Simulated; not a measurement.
# B_P in BP (F-43m): charge-transition levels and formation energies

Wanted: the transition levels of a antisite in BP (F-43m), from a cell of 54 host atoms with 1 P taken out and 1 B put in.

Main program and level: unnamed code; place-levels on r2SCAN runs: charge-transition levels and formation energies with image-charge correction and potential alignment at the atomic sites.

Report form: the programs' logs are mostly left out.

### 1. Starting point

The cell holds 54 atoms: 28 B and 26 P. Cell: a = 9.623 Å, b = 9.623 Å, c = 9.623 Å, α = 60.0°, β = 60.0°, γ = 60.0°. It derives from BP (space group F-43m). Nearest the centre at fractional (0.250, 0.583, 0.583): B10 at 0.00 Å, B35 at 1.96 Å, B29 at 1.96 Å, B17 at 1.96 Å, B33 at 1.96 Å, P16 at 3.21 Å, P6 at 3.21 Å, P22 at 3.21 Å.

As a file:

```xyz
54
Lattice="0.0000 6.8048 6.8048 6.8048 0.0000 6.8048 6.8048 6.8048 0.0000" Properties=species:S:1:pos:R:3 pbc="T T T"
B     0.0000    0.0000    0.0000
P     3.4024    3.4024    3.4024
B     2.2683    2.2683    0.0000
P     5.6707    5.6707    3.4024
B     4.5365    4.5365    0.0000
P     7.9389    7.9389    3.4024
B     2.2683    0.0000    2.2683
P     5.6707    3.4024    5.6707
B     4.5365    2.2683    2.2683
B     7.9389    5.6707    5.6707
B     6.8048    4.5365    2.2683
P    10.2072    7.9389    5.6707
B     4.5365    0.0000    4.5365
P     7.9389    3.4024    7.9389
B     6.8048    2.2683    4.5365
P    10.2072    5.6707    7.9389
B     9.0731    4.5365    4.5365
P    12.4755    7.9389    7.9389
B     0.0000    2.2683    2.2683
P     3.4024    5.6707    5.6707
B     2.2683    4.5365    2.2683
P     5.6707    7.9389    5.6707
B     4.5365    6.8048    2.2683
P     7.9389   10.2072    5.6707
B     2.2683    2.2683    4.5365
P     5.6707    5.6707    7.9389
B     4.5365    4.5365    4.5365
P     7.9389    7.9389    7.9389
B     6.8048    6.8048    4.5365
P    10.2072   10.2072    7.9389
B     4.5365    2.2683    6.8048
P     7.9389    5.6707   10.2072
B     6.8048    4.5365    6.8048
P    10.2072    7.9389   10.2072
B     9.0731    6.8048    6.8048
P    12.4755   10.2072   10.2072
B     0.0000    4.5365    4.5365
P     3.4024    7.9389    7.9389
B     2.2683    6.8048    4.5365
P     5.6707   10.2072    7.9389
B     4.5365    9.0731    4.5365
P     7.9389   12.4755    7.9389
B     2.2683    4.5365    6.8048
P     5.6707    7.9389   10.2072
B     4.5365    6.8048    6.8048
P     7.9389   10.2072   10.2072
B     6.8048    9.0731    6.8048
P    10.2072   12.4755   10.2072
B     4.5365    4.5365    9.0731
P     7.9389    7.9389   12.4755
B     6.8048    6.8048    9.0731
P    10.2072   10.2072   12.4755
B     9.0731    9.0731    9.0731
P    12.4755   12.4755   12.4755
```

Known beforehand: the electronic dielectric constant, 9.31, and the static one, 9.42, computed on the host (DFPT, PBEsol, on the r2SCAN cell), and a cell off the functional's own equilibrium shifts the ionic part.

The cell's shortest repeat is 9.6 Å.

### 2. The runs of each charge state

A transition level is the Fermi level at which two charge states cost the same, so each charge needs its own total energy, at its own relaxed structure.

Each atom starts 0.05 Å or so off its site in a random direction: a symmetric start keeps its symmetry, and would miss off-centre moves and Jahn–Teller distortions. Forces are taken on a 2×2×2 shifted mesh. The cell holds 2 electrons more than the neutral one, with a uniform background that keeps it neutral on the whole.

The sampling was tested on the host first: at the k-points planned (1x1x1 shifted 0.25 0.25 0.25) its energy lies 0.152 eV an atom from the dense-mesh value, so the final energies take a denser sampling.

One state's input; the others differ in charge, spin, start and seed, and in occupations where the table says so.

qm2.relax/input.yaml

```yaml
crystal:
  lattice:
    - [0.0, 2.26826757, 2.26826757]
    - [2.26826757, 0.0, 2.26826757]
    - [2.26826757, 2.26826757, 0.0]
  atoms:
    - { symbol: B, position: [0.0, 0.0, 0.0] }
    - { symbol: P, position: [0.75, 0.75, 0.75] }
  supercell: [3, 3, 3]
  defects: [{ substitution: { at: 9, symbol: B } }]
total_charge: -2
basis:
  ecutwfc: 500
  xc_grid: 2
hamiltonian:
  xc: r2scan
kpoints:
  mp_grid: { grid: [2, 2, 2], shift: [0.5, 0.5, 0.5] }
scf:
  occupations: { method: fixed }
  max_iter: 60
output:
  forces: true
  charged_corrections: { epsilon: 9.31, static_epsilon: 9.42 }
relax:
  f_tol: 0.02
  max_steps: 80
  random_displacement: { amplitude: 0.05, seed: 2599 }
checkpoint:
  write: "../qm2.relax.run"
  compress: false
  write_wavefunctions: true
  write_every: 100000
```

The run is started by

```console
$ dft run input.yaml --threads 4 --pin off --max-ram 7536MiB --backend cpu --events-out ev --progress --plain --runs-dir out
```

The run of this state that the levels use, under r2SCAN:

qm2.point/input.yaml

```yaml
crystal:
  checkpoint: "../qm2.relax.run"
  host: checkpoint
total_charge: -2
basis:
  ecutwfc: 500
  xc_grid: 2
hamiltonian:
  xc: r2scan
kpoints:
  mp_grid: { grid: [2, 2, 2], shift: [0.5, 0.5, 0.5] }
scf:
  occupations: { method: fixed }
  max_iter: 60
output:
  forces: true
  eigenvalues: true
  charged_corrections:
    epsilon: 9.31
    static_epsilon: 9.42
    defect_position: [0.25, 0.583333, 0.583333]
  eigenstates: { localisation: true }
  populations: true
checkpoint:
  read: "../qm2.relax.run"
  write: "../qm2.point.run"
  compress: false
  write_wavefunctions: false
  write_every: 100000
```

Relaxations under r2SCAN at a 2×2×2 shifted mesh; times on 4 threads of Arm Neoverse V1, shared host:

```tsv
charge	moment (μB)	occupations	outcome	steps	largest displacement against the far atoms (Å)	time
−2	0	fixed	converged	6	0.15	2.7 min
−1	1	fixed	converged	11	0.14	13 min
0	0	fixed	converged	10	0.16	3.9 min
+1	1	fixed	timeout	17	-	16 min
+2	0	fixed	converged	7	0.12	3 min
0	2	fixed	converged	5	0.12	6.5 min
+2	2	fixed	converged	12	0.32	13 min
```

Single points under r2SCAN at a 2×2×2 shifted mesh; times on 4 threads of Arm Neoverse V1, shared host:

```tsv
charge	moment (μB)	occupations	outcome	time
−2	0	fixed	converged	28 s
−1	1	fixed	converged	62 s
0	0	fixed	converged	30 s
+2	0	fixed	converged	27 s
0	2	fixed	converged	70 s
+2	2	fixed	converged	72 s
```

Distances (Å) from B10 to the nearest atoms after relaxation with r2SCAN:

```tsv
charge	moment (μB)	1.	2.	3.	4.	5.	6.
−2	0	B 1.82	B 1.82	B 1.82	B 1.82	P 3.17	P 3.17
−1	1	B 1.77	B 1.83	B 1.83	B 1.91	P 3.12	P 3.14
0	0	B 1.74	B 1.82	B 1.82	B 2.10	P 3.04	P 3.06
0	2	B 1.84	B 1.84	B 1.84	B 1.88	P 3.16	P 3.16
+2	0	B 1.83	B 1.83	B 1.83	B 1.95	P 3.13	P 3.13
+2	2	B 1.77	B 1.77	B 1.77	B 2.44	P 2.93	P 2.93
```

### 3. place-levels, r2SCAN

A charged cell interacts with its images and the background, and its potential has another zero than the host's. place-levels removes the first by a point-charge model, screened by the static dielectric constant since the ions have relaxed around the charge, and the second by comparing potentials at atoms far from the defect.

The host is a run of the defect-free crystal in the same cutoffs, grids and k-points, so that basis and sampling errors cancel in part in the differences. The host is run in a cell of 2 atoms on a matching mesh. Its band edges are searched through the zone by a band path, so the gap is smaller than, or equal to, that on the mesh. Chemical potentials are energies per atom of P (black phosphorus) and B (alpha-rhombohedral (B12)), run with the same functional and cutoff.

levels.point.yaml

```yaml
host:
  run: host.point.run
states: [qm2.point.run, qm1_M1.point.run, q0.point.run, qp2.point.run, q0_M2.point.run, qp2_M2.point.run]
geometry_from:
  qm2.point.run: qm2.relax.run
  qm1_M1.point.run: qm1_M1.relax.run
  q0.point.run: q0.relax.run
  qp2.point.run: qp2.relax.run
  q0_M2.point.run: q0_M2.relax.run
  qp2_M2.point.run: qp2_M2.relax.run
  host.point.run: host.relax.run
chemical_potentials:
  P:
    energy: -759.163824
    dataset: <sha256 of the dataset>
  B:
    energy: -156.553983
    dataset: "<sha256 of the dataset>"
epsilon: 9.31
static_epsilon: 9.42
vertical:
  - { from: qm1_M1.point.run, to: qm1_M1.point_neutral.run }
  - { from: qp2_M2.point.run, to: qp2_M2.point_neutral.run }
```

The run is started by

```console
$ dft place-levels levels.point.yaml -- --threads 4 --pin off --max-ram 7536MiB
```

Elapsed: 0.53 s, on 4 threads of Arm Neoverse V1, shared host.

Under r2SCAN the gap is 1.41 eV, (+2/0) -0.10 (outside the gap) (with band filling), (0/−1) 0.21, (−1/−2) 0.70 eV.

Levels between the charges placed, in eV above the valence top:

```tsv
	gap (eV)	(+2/0)	(0/−1)	(−1/−2)
r2SCAN	1.41	-0.10	0.21	0.70
```

Corrections by state:

```tsv
charge	moment (μB)	image terms and alignment (eV)	band filling (eV)	ε used	over the lowest of its charge, as the program ranks them, band filling apart (eV)
+2	0.0	-0.065	-0.973	9.42	0.000
0	0.0	0.000	-	-	0.000
−1	1.0	0.485	-	9.42	0.000
−2	0.0	1.336	-	9.42	0.000
+2	2.0	0.010	-	9.42	0.345
0	2.0	0.000	-	-	0.159
```

The charged structures listed were also run neutral, and place-levels reads from each pair, by the potential or the spins, how wide the charge is by which they differ; that can be the carrier of either run.

```tsv
charge	rms radius (Å)	spread where it is widest against the cell (Å)	wide from (Å)	reading
−1	3.8	2.27	1.36	wide
```

The neutral runs of these pairs need not share the spin of the lowest neutral state, and very wide values only mean spread over the cell.

From the program's caveats on the states, each cut to its opening words:

- charge +2, −2: how wide its charge is, is not read beside other atoms or cores, and a band state would take no correction
- charge +2: a band-filling correction moves a carrier to the host's band edge, which changes its energy by -0.973 eV
- charge +2: its alignment with the host at atomic sites is doubtful: the mean over the far sites moves by -0.1104 eV from their farther parts to their nearer, more than [...]
- charge 0, −1 (1 μB), +2 (2 μB): filled levels lie above empty ones at the fixed electron count
- charge −1 (1 μB): it parts from the run at its places by a charge that spreads by about 2.3 Å along one vector (1.4 Å or more is wide), by its potential at epsilon 9.31, taken [...]
- charge −1 (1 μB), +2 (2 μB), 0 (2 μB): flagged: stability check not made
- charge −2: its alignment with the host at atomic sites is doubtful: the mean over the far sites moves by +0.1240 eV from their farther parts to their nearer, more than [...]
- charge +2 (2 μB): it parts from the run at its places by a charge that spreads by about 3.2 Å along one vector (1.4 Å or more is wide), by its potential at epsilon 9.31, taken [...]
- charge +2 (2 μB): its moments are held at its close (magnetization.spin_locking), by a field of 0.147 eV a Bohr magneton, and its energy and levels are of the state that this [...]
- charge 0 (2 μB): its alignment with the host at atomic sites is doubtful: the mean over the far sites moves by -0.0517 eV from their farther parts to their nearer, more than [...]

The host's formation energy from the elements is -0.485 eV per atom; it sets how far the chemical potentials can move.

Limit set by the element alone; other compounds of these elements are not counted. Chemical potentials from the elements' reference states: B 0.00 eV, P -0.97 eV. Formation energies (B-rich), with the Fermi level at the valence top and at the conduction bottom (gap 1.41 eV):

```tsv
charge	at valence top (eV)	at conduction bottom (eV)	correction included (eV)
+2	2.80	5.62	-1.04
0	2.61	2.61	0.00
−1	2.82	1.41	0.49
−2	3.52	0.70	1.34
```

Fermi level (eV), lowest formation energy (eV) and a bar from the least value:
```
     0.00       2.61 ##############################
     0.13       2.61 ##############################
     0.26       2.56 #############################
     0.38       2.43 ###########################
     0.51       2.31 #########################
     0.64       2.18 #######################
     0.77       1.98 ####################
     0.90       1.72 ################
     1.02       1.47 ############
     1.15       1.21 ########
     1.28       0.96 ####
     1.41       0.70
```

Limit set by the element alone; other compounds of these elements are not counted. Chemical potentials from the elements' reference states: P 0.00 eV, B -0.97 eV. Formation energy by charge state (P-rich; gap 1.41 eV):

```tsv
charge	at valence top (eV)	at conduction bottom (eV)	correction included (eV)
+2	4.74	7.56	-1.04
0	4.55	4.55	0.00
−1	4.76	3.35	0.49
−2	5.46	2.64	1.34
```

| Fermi level (eV) | lowest formation energy (eV) |
| --- | --- |
| 0.00 | 4.55 |
| 0.13 | 4.55 |
| 0.26 | 4.50 |
| 0.38 | 4.37 |
| 0.51 | 4.24 |
| 0.64 | 4.12 |
| 0.77 | 3.92 |
| 0.90 | 3.66 |
| 1.02 | 3.41 |
| 1.15 | 3.15 |
| 1.28 | 2.89 |
| 1.41 | 2.64 |

### 4. Placing the levels, PBEsol

PBEsol on the same structure is run to see how far the result rests on the functional, though not on the errors that semilocal functionals share.

qm2.pbesol/input.yaml

```yaml
crystal:
  checkpoint: "../qm2.relax.run"
  host: checkpoint
total_charge: -2
basis:
  ecutwfc: 420
  xc_grid: 2
hamiltonian:
  xc: pbesol
kpoints:
  mp_grid: { grid: [2, 2, 2], shift: [0.5, 0.5, 0.5] }
scf:
  occupations: { method: fermi_dirac, width: 0.01 }
  max_iter: 60
output:
  forces: true
  eigenvalues: true
  charged_corrections:
    epsilon: 9.31
    static_epsilon: 9.42
    defect_position: [0.25, 0.583333, 0.583333]
checkpoint:
  write: "../qm2.pbesol.run"
  compress: false
  write_wavefunctions: false
  write_every: 100000
```

It took 22 s on 4 threads; peak memory 2.1 GiB; 87 s of CPU time.

levels.pbesol.yaml

```yaml
host:
  run: host.pbesol.run
states: [qm2.pbesol.run, qm1_M1.pbesol.run, q0.pbesol.run, qp2.pbesol.run, q0_M2.pbesol.run, qp2_M2.pbesol.run]
geometry_from:
  qm2.pbesol.run: qm2.relax.run
  qm1_M1.pbesol.run: qm1_M1.relax.run
  q0.pbesol.run: q0.relax.run
  qp2.pbesol.run: qp2.relax.run
  q0_M2.pbesol.run: q0_M2.relax.run
  qp2_M2.pbesol.run: qp2_M2.relax.run
  host.pbesol.run: host.relax.run
chemical_potentials:
  P:
    energy: -740.035931
    dataset: <sha256 of the dataset>
  B:
    energy: -152.668189
    dataset: "<sha256 of the dataset>"
```

The run is started by

```console
$ dft place-levels levels.pbesol.yaml -- --threads 4 --pin off --max-ram 7536MiB
```

The job ended after 0.35 s (4 threads).

Under PBEsol the gap is 1.13 eV, (+2/0) -0.13 (outside the gap) (with band filling), (0/−1) 0.25, (−1/−2) 0.71 eV; the stage before (r2SCAN) gave a gap of 1.41 eV and levels within 0.04 eV of these.

### 5. A changed set-up

The levels are placed again with one choice changed, to see how much they rest on it.

levels.try0.yaml is levels.point.yaml with these lines changed:

```diff
-epsilon: 9.31
-static_epsilon: 9.42
+epsilon: 500.0
+static_epsilon: 500.0
```

The run is started by

```console
$ dft place-levels levels.try0.yaml -- --threads 4 --pin off --max-ram 7536MiB
```

The job ended after 0.48 s (4 threads of Arm Neoverse V1, shared host).

The change: a very large dielectric constant, which removes the point-charge term and changes the alignment.

Levels in eV above the valence top; the changed ones are not the defect's:

```tsv
	gap (eV)	(+2/0)	(0/−1)	(−1/−2)
changed	1.41	0.00	0.04	0.19
as set up	1.41	-0.10	0.21	0.70
```

The largest shift is 0.51 eV, band-filling terms included.

### 6. A changed set-up

levels.try1.yaml is levels.point.yaml with these lines changed:

```diff
-epsilon: 9.31
-static_epsilon: 9.42
+epsilon: 1.0001
+static_epsilon: 1.0001
```

The run is started by

```console
$ dft place-levels levels.try1.yaml -- --threads 4 --pin off --max-ram 7536MiB
```

It took 0.48 s on 4 threads of Arm Neoverse V1, shared host.

The change: no screening of the image charge.

Levels in eV above the valence top; the changed ones are not the defect's:

```tsv
	gap (eV)	(+2/0)	(0/−1)	(−1/−2)
changed	1.41	-0.10	1.48	1.41
as set up	1.41	-0.10	0.21	0.70
```

The largest shift is 1.27 eV, band-filling terms included.

### 7. The ladder

Levels between neighbouring charges, in eV above each run's own valence top:

```tsv
	gap (eV)	(+2/0)	(0/−1)	(−1/−2)	CPU time a state at this stage (restarts are quicker than cold starts)
r2SCAN, 2×2×2 shifted mesh	1.41	-0.10	0.21	0.70	3.2 min
PBEsol on r2SCAN structures, 2×2×2 shifted mesh	1.13	-0.13	0.25	0.71	2.8 min
```

### 8. Outcome

```yaml
gap_of_the_host: 1.41 eV (r2SCAN)
level_plus_2_over_0: 0.10 eV below the valence top (-0.58 eV above the valence top without the band-filling term)
level_0_minus_1: 0.21 eV above the valence top
level_minus_1_minus_2: 0.70 eV above the valence top
lowest_of_the_charges_placed_just_above_the_valence_top_0p02_ev: 0
lowest_of_the_charges_placed_just_below_the_conduction_bottom_0p02_ev: −2
lowest_formation_energy_at_mid_gap_of_the_charges_run_b_rich: 2.11 eV
lowest_formation_energy_at_mid_gap_of_the_charges_run_p_rich: 4.05 eV
```

Of the charges placed (−2, −1, 0 and +2), the lowest changes at 0.21 eV (0/−1) and 0.70 eV (−1/−2) above the valence top, in a gap of 1.41 eV. (0/−1) and (−1/−2) lie nearer to a band edge than the share of the finite-size correction in them (0.49 and 0.85 eV), and that correction holds for a localised charge alone. Charge +1 is missing from the list. Charges below −2 were not placed, so these runs say nothing of levels that involve them. States placed: +2 at 0 μB and 2 μB; 0 at 0 μB and 2 μB; −1 at 1 μB; −2 at 0 μB. Other spin states or structures, where not listed, weren't placed. The program finds carriers beyond a band edge of the host and adds a band-filling term at charge +2 (-0.97 eV); steps to such a charge show no bound level, and a defect level inside a band would be read the same way. Charge +1 was tried but is not among the states placed, since no run of it finished at this stage. The program doubts the alignment of potentials for at least one state, a sign that the cell is small. What this leaves open: r2SCAN makes the gap too small and tends to spread out bound carriers.

[Logs are printed without paths, hosts, clocks, repeated set-up lines and the standing remarks that a program may print on its own settings, such as how far it seeks lower states.]

[Hosts, paths, dates, database ids (printed as entryN), source tags and the programs' standing remarks are cut or masked in the printed files.]

[Where a table of states has a column of steps, it counts the stored structures, which are thinned; the runs took as many ionic steps or more.]

[A defect's name tells the site on which it was built; relaxed atoms can leave that site.]

[For some hosts the program warned that the k-mesh of the response run may be too coarse for force constants and the static dielectric constant; such warnings are not shown here.]
